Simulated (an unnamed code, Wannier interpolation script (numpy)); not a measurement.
# Rh: Hall response at cheaper and tighter settings

Aim: repeat the whole chain for Rh with tighter settings, and see what each step buys.

Program: the unnamed code. Level of theory: PBE, plane waves, spinors with spin–orbit coupling; Wannier interpolation. Results are calculated unless marked as measured.

This is a report of a sequence of runs, with most program output left out.

The database entry behind the starting cell differs from later determinations by our own check (an axis about 0.2 % short against later determinations), so it need not match the best structure at ambient conditions.

## (1) Starting point

Symmetry: Fm-3m, No. 225, cubic system. Conventional cell: a = 3.796 Å, b = 3.796 Å, c = 3.796 Å, α = 90.00°, β = 90.00°, γ = 90.00°. Nearest to Rh lie 12 Rh at 2.68 Å.

The cell is taken from the Crystallography Open Database. 

## (2) The state with spin–orbit coupling, the unnamed code

Without spin–orbit coupling the spin Hall conductivity of a non-magnetic crystal vanishes, so the run uses two-component states. It also sets the energy scale for the windows of the Wannier step. A path through the zone is solved too, as a test for the model.

Input file input.yaml:

```yaml
crystal:
  lattice:
    - [0.0, 1.89785, 1.89785]
    - [1.89785, 0.0, 1.89785]
    - [1.89785, 1.89785, 0.0]
  atoms:
    - { symbol: Rh, position: [0.0, 0.0, 0.0] }
kpoints:
  mp_grid: { grid: [8, 8, 8] }
  band_path:
    path:
      - [0.0, 0.0, 0.0]
      - [0.5, 0.0, 0.5]
      - [0.625, 0.25, 0.625]
      - [0.375, 0.375, 0.75]
      - [0.0, 0.0, 0.0]
      - [0.5, 0.5, 0.5]
    npoints: 15
scf:
  occupations: { method: fermi_dirac, width: 0.05 }
  n_extra_bands: 11
  max_iter: 120
  lower_state_search: "off"
hamiltonian:
  xc: pbe
  pseudopotentials: { kind: paw_fr, paw: { folder: soft_1 } }
magnetization:
  noncollinear: true
  spin_orbit: true
output:
  write_bands: true
  eigenvalues: true
checkpoint:
  write: ck
```

On the command line:

```console
$ dft run input.yaml --threads 4 --pin off --max-ram 9216MiB --backend cpu --events-out ev --progress --plain --runs-dir out
```

Elapsed: 2.4 s, on 4 threads of Intel Xeon Platinum 8375C at 2.90GHz (Ice Lake), shared host; peak memory 0.4 GiB; 4.8 s of CPU time.

Read from the output:

- Fermi energy: 22.62 eV

The run, held to time reversal, converged; its Fermi energy lies at 22.62 eV on this program's zero.

## (3) Wannier functions

Hall sums need up to millions of k-points, far too many to solve directly. Wannier functions carry the Hamiltonian from a coarse mesh to any point. States in the frozen window are kept exactly on the mesh, and the wide outer window gives the s and p orbitals states to project on.

Trial orbitals: Rh 5s, Rh 5p and Rh 4d (18 spinor functions). The windows are counted from the Fermi energy of the run before: outer to 43.5 eV above it, frozen to 2.0 eV.

input.yaml, the sections that differ from step 2:

```yaml
kpoints:
  mp_grid: { grid: [8, 8, 8] }
checkpoint:
  read: ck
output:
  wannier:
    kmesh: [5, 5, 5]
    projections:
      - { species: Rh, l: s, shell: 5 }
      - { species: Rh, l: p, shell: 5 }
      - { species: Rh, l: d, shell: 4 }
    seedname: w
    disentanglement: { window: [14.44, 66.14], frozen_window: [14.44, 24.62] }
# crystal, scf, hamiltonian, magnetization: as in step 2
```

Elapsed: 3 s, on 4 threads; peak memory 0.49 GiB; 6.9 s of CPU time.

The run wrote the overlaps, projections and energies for the next step.

## (4) Sums over the zone

Now the model is summed over the zone. Several meshes show the convergence; the finer ones use the symmetry of the state to skip equivalent points.

A script picks the subspace from the projections, lowers the spread by a short descent, and takes spin and orbital operators from the orthonormalised projections. Pairs of states closer than 0.02 eV are damped in the spin and orbital sums (the key broadening serves the optics alone). Meshes are rounded to multiples of the Wannier mesh, and the results are averaged over the point group, which imposes its zeros and equalities. The tops of the windows are set anew from the energies on the Wannier mesh. The key l_leaves_out drops the listed p shells from the orbital operator. 

Input file berry.in:

```
seed = w
model = projections
fermi_energy = 22.62272
temperature = 300
threads = 4
electrons = 9
meshes = 45 45 45  95 95 95  145 145 145
reduce_mesh = true
outer_window = 14.44 64.74
frozen_window = 14.44 24.62
subspace_iterations = 15
spread_steps = 150
start = atomic
l_leaves_out = 2  # p shells of the metals
broadening = 0.1
bands_file = bands.tsv
path = 0 0 0  0.5 0 0.5  0.625 0.25 0.625  0.375 0.375 0.75  0 0 0  0.5 0.5 0.5
check_window = 1.5
```

On the command line:

```console
$ python berry.py berry.in
```

Run time: 33 s. Hardware: 4 threads; peak memory 0.22 GiB; 2 min of CPU time.

The model follows the run's bands within 1.5 eV of the Fermi energy to 24 meV r.m.s. and 183 meV at worst, inside the 50 and 400 meV that were set as limits.

On the meshes from coarse to fine the spin Hall component z:xy at 300 K reads 894, 884 and 887 (hbar/e) S/cm. The last step changes it by under 1 %, so at the Fermi energy the sum has settled for this model.

T = 300 K, mesh [145, 145, 145]. The spin Hall conductivity, z:xy = x:yz = y:zx by shift of the Fermi energy, zero at the neutral filling:

| shift of the Fermi energy (eV) | spin Hall conductivity, z:xy = x:yz = y:zx ((hbar/e) S/cm) |
| --- | --- |
| -1.50 | -197 |
| -1.40 | -163 |
| -1.30 | -149 |
| -1.20 | -187 |
| -1.10 | -308 |
| -1.00 | -258 |
| -0.90 | -104 |
| -0.80 | -17.8 |
| -0.65 | 96.3 |
| -0.55 | 178 |
| -0.45 | 265 |
| -0.35 | 361 |
| -0.25 | 455 |
| -0.15 | 584 |
| -0.05 | 769 |
| 0.00 | 887 |
| 0.05 | 1023 |
| 0.15 | 1326 |
| 0.25 | 1557 |
| 0.35 | 1622 |
| 0.45 | 1587 |
| 0.55 | 1471 |
| 0.65 | 1241 |
| 0.80 | 853 |
| 0.90 | 667 |
| 1.00 | 493 |
| 1.10 | 367 |
| 1.20 | 314 |
| 1.30 | 279 |
| 1.40 | 252 |
| 1.50 | 228 |

## (5) SCF on spinors, the unnamed code

The chain is run anew with the self-consistent mesh, the Wannier mesh and the top of the frozen window raised together, so their effects aren't told apart.

input.yaml, the sections that differ from step 3:

```yaml
kpoints:
  mp_grid: { grid: [9, 9, 9] }
  band_path:
    path:
      - [0.0, 0.0, 0.0]
      - [0.5, 0.0, 0.5]
      - [0.625, 0.25, 0.625]
      - [0.375, 0.375, 0.75]
      - [0.0, 0.0, 0.0]
      - [0.5, 0.5, 0.5]
    npoints: 15
output:
  write_bands: true
  eigenvalues: true
checkpoint:
  write: ck
# crystal, scf, hamiltonian, magnetization: as in step 3
```

On the command line:

```console
$ dft run input.yaml --threads 4 --pin off --max-ram 9216MiB --backend cpu --events-out ev --progress --plain --runs-dir out
```

Run time: 1.3 s. Hardware: 4 threads; peak memory 0.41 GiB.

Read from the output:

```yaml
fermi_energy: 22.53 eV
```

The run, held to time reversal, converged; its Fermi energy lies at 22.53 eV on this program's zero.

Against the run before, the free energy moves by -25 meV an atom.

## (6) Wannier functions

The Wannier step is made anew for this run.

Trial orbitals: Rh 5s, Rh 5p and Rh 4d (18 spinor functions). The windows are counted from the Fermi energy of the run before: outer to 43.5 eV above it, frozen to 3.0 eV.

input.yaml, the sections that differ from step 5:

```yaml
kpoints:
  mp_grid: { grid: [9, 9, 9] }
checkpoint:
  read: ck
output:
  wannier:
    kmesh: [6, 6, 6]
    projections:
      - { species: Rh, l: s, shell: 5 }
      - { species: Rh, l: p, shell: 5 }
      - { species: Rh, l: d, shell: 4 }
    seedname: w
    disentanglement: { window: [14.43, 66.04], frozen_window: [14.43, 25.53] }
# crystal, scf, hamiltonian, magnetization: as in step 5
```

Elapsed: 4.6 s, on 4 threads; peak memory 0.6 GiB; 10 s of CPU time.

The run wrote the overlaps, projections and energies for the next step.

## (7) Sums over the zone

The script again builds its own model from the overlaps and sums it.

Input file berry.in:

```
seed = w
model = projections
fermi_energy = 22.52637
temperature = 300
threads = 4
electrons = 9
meshes = 42 42 42  96 96 96  144 144 144
reduce_mesh = true
outer_window = 14.43 64.72
frozen_window = 14.43 25.53
subspace_iterations = 15
spread_steps = 150
start = atomic
l_leaves_out = 2  # p shells of the metals
broadening = 0.05
bands_file = bands.tsv
path = 0 0 0  0.5 0 0.5  0.625 0.25 0.625  0.375 0.375 0.75  0 0 0  0.5 0.5 0.5
check_window = 1.5
```

On the command line:

```console
$ python berry.py berry.in
```

Elapsed: 34 s, on 4 threads; peak memory 0.33 GiB.

Counting electrons on the dense mesh moves the Fermi energy by +58 meV from the typed one; the mesh and smearing of the self-consistent run and the miss of the model all enter. All sums of the script use the moved value.

The model follows the run's bands within 1.5 eV of the Fermi energy to 24 meV r.m.s. and 267 meV at worst, inside the 50 and 400 meV that were set as limits.

On the meshes from coarse to fine the spin Hall component z:xy at 300 K reads 998, 1007 and 1008 (hbar/e) S/cm. The last step changes it by under 1 %, so at the Fermi energy the sum has settled for this model.

## (8) SCF on spinors, the unnamed code

input.yaml, the sections that differ from step 6:

```yaml
kpoints:
  mp_grid: { grid: [12, 12, 12] }
  band_path:
    path:
      - [0.0, 0.0, 0.0]
      - [0.5, 0.0, 0.5]
      - [0.625, 0.25, 0.625]
      - [0.375, 0.375, 0.75]
      - [0.0, 0.0, 0.0]
      - [0.5, 0.5, 0.5]
    npoints: 15
output:
  write_bands: true
  eigenvalues: true
checkpoint:
  write: ck
# crystal, scf, hamiltonian, magnetization: as in step 6
```

On the command line:

```console
$ dft run input.yaml --threads 4 --pin off --max-ram 9216MiB --backend cpu --events-out ev --progress --plain --runs-dir out
```

Elapsed: 1.6 s, on 4 threads; peak memory 0.42 GiB; 5 s of CPU time.

Read from the output:

| Property | Result |
| --- | --- |
| Fermi energy | 22.60 eV |

The run, held to time reversal, converged; its Fermi energy lies at 22.60 eV on this program's zero.

Against the run before, the free energy moves by -8.1 meV an atom.

## (9) The Wannier set

Trial orbitals: Rh 5s, Rh 5p and Rh 4d (18 spinor functions). The windows are counted from the Fermi energy of the run before: outer to 43.5 eV above it, frozen to 4.0 eV.

input.yaml, the sections that differ from step 8:

```yaml
kpoints:
  mp_grid: { grid: [12, 12, 12] }
checkpoint:
  read: ck
output:
  wannier:
    kmesh: [8, 8, 8]
    projections:
      - { species: Rh, l: s, shell: 5 }
      - { species: Rh, l: p, shell: 5 }
      - { species: Rh, l: d, shell: 4 }
    seedname: w
    disentanglement: { window: [14.43, 66.12], frozen_window: [14.43, 26.6] }
# crystal, scf, hamiltonian, magnetization: as in step 8
```

Wall time 9.4 s (4 threads); peak memory 1 GiB.

The run wrote the overlaps, projections and energies for the next step.

## (10) Interpolation on dense meshes

Input file berry.in:

```
seed = w
model = projections
fermi_energy = 22.60465
temperature = 300
threads = 4
electrons = 9
meshes = 48 48 48  96 96 96  144 144 144
reduce_mesh = true
outer_window = 14.43 64.72
frozen_window = 14.43 26.60
subspace_iterations = 15
spread_steps = 150
start = atomic
broadening = 0.1
bands_file = bands.tsv
path = 0 0 0  0.5 0 0.5  0.625 0.25 0.625  0.375 0.375 0.75  0 0 0  0.5 0.5 0.5
check_window = 1.5
```

On the command line:

```console
$ python berry.py berry.in
```

Wall time 53 s (4 threads); peak memory 0.69 GiB; 2.9 min of CPU time.

Counting electrons on the dense mesh moves the Fermi energy by -27 meV from the typed one; the mesh and smearing of the self-consistent run and the miss of the model all enter. All sums of the script use the moved value.

The model follows the run's bands within 1.5 eV of the Fermi energy to 4.7 meV r.m.s. and 25 meV at worst, inside the 50 and 400 meV that were set as limits.

On the meshes from coarse to fine the spin Hall component z:xy at 300 K reads 980, 980 and 982 (hbar/e) S/cm. The last step changes it by under 1 %, so at the Fermi energy the sum has settled for this model.

## (11) The runs together

| run | spin Hall conductivity ((hbar/e) S/cm) | miss along the path near the Fermi energy, r.m.s. (eV) | core-minutes |
| --- | --- | --- | --- |
| 420 eV, SCF 8×8×8, Wannier 5×5×5 | 887 | 0.0245 | 2.5 |
| 420 eV, SCF 9×9×9, Wannier 6×6×6 | 1008 | 0.0240 | 2.7 |
| 420 eV, SCF 12×12×12, Wannier 8×8×8 | 982 | 0.00465 | 4.3 |

The runs together, line z:xy. Table of spin Hall conductivity, z:xy by shift of the Fermi energy, zero at the neutral filling; values in (hbar/e) S/cm:

```
shift of the Fermi energy (eV)  420 eV, SCF 8×8×8, Wannier 5×5×5  420 eV, SCF 9×9×9, Wannier 6×6×6  420 eV, SCF 12×12×12, Wannier 8×8×8
                         -1.50                              -197                              -180                                 -176
                         -1.40                              -163                              -145                                 -141
                         -1.35                              -153                              -135                                 -130
                         -1.25                              -157                              -140                                 -134
                         -1.20                              -187                              -174                                 -165
                         -1.10                              -308                              -288                                 -279
                         -1.00                              -258                              -202                                 -209
                         -0.95                              -167                              -120                                 -121
                         -0.85                             -57.9                             -19.3                                  -16
                         -0.75                              20.3                              58.8                                   60
                         -0.70                              58.1                              96.6                                 96.2
                         -0.60                               136                               174                                  169
                         -0.55                               178                               213                                  206
                         -0.45                               265                               296                                  270
                         -0.35                               361                               372                                  360
                         -0.30                               410                               425                                  416
                         -0.20                               508                               566                                  554
                         -0.10                               669                               757                                  739
                         -0.05                               769                               873                                  852
                          0.00                               887                              1008                                  982
                          0.05                              1023                              1148                                 1121
                          0.10                              1172                              1287                                 1261
                          0.20                              1460                              1468                                 1459
                          0.30                              1609                              1452                                 1470
                          0.35                              1622                              1409                                 1433
                          0.45                              1587                              1385                                 1402
                          0.55                              1471                              1327                                 1328
                          0.60                              1376                              1230                                 1218
                          0.70                              1085                               976                                  962
                          0.75                               958                               896                                  892
                          0.85                               759                               727                                  729
                          0.95                               578                               557                                  560
                          1.00                               493                               474                                  478
                          1.10                               367                               352                                  356
                          1.20                               314                               301                                  305
                          1.25                               296                               284                                  288
                          1.35                               265                               256                                  259
                          1.40                               252                               244                                  246
                          1.50                               228                               222                                  224
```

## (12) Outcome

```
spin Hall conductivity z:xy, 420 eV, SCF 8×8×8, Wannier 5×5×5    : 887 (hbar/e) S/cm
spin Hall conductivity z:xy, 420 eV, SCF 9×9×9, Wannier 6×6×6    : 1008 (hbar/e) S/cm
spin Hall conductivity z:xy, 420 eV, SCF 12×12×12, Wannier 8×8×8 : 982 (hbar/e) S/cm
```

From the first to the last of the runs compared the spin Hall conductivity goes from 887 to 982 (hbar/e) S/cm, at 1.7 times the cost; the last two runs agree within 3 %. The key l_leaves_out is set in some of the runs alone, so the orbital Hall values in their logs rest on different operators. Only the intrinsic part is computed; wherever there are carriers, scattering adds side-jump and skew parts of either sign.

[Logs and program files are shortened in this print: banners, set-up blocks, solver, clock and traceback lines can be left out without a mark of their own.]

[Logs are printed without paths, hosts, clocks, repeated set-up lines and the standing remarks that a program may print on its own settings, such as how far it seeks lower states.]

[Hosts, paths, dates, database ids (printed as entryN), source tags and the programs' standing remarks are cut or masked in the printed files.]

[Where a cell is said to come from a database of computed structures, the database is the Materials Project.]

[Lattice constants of own cells that a recipe calls measured were typed without a cited source.]
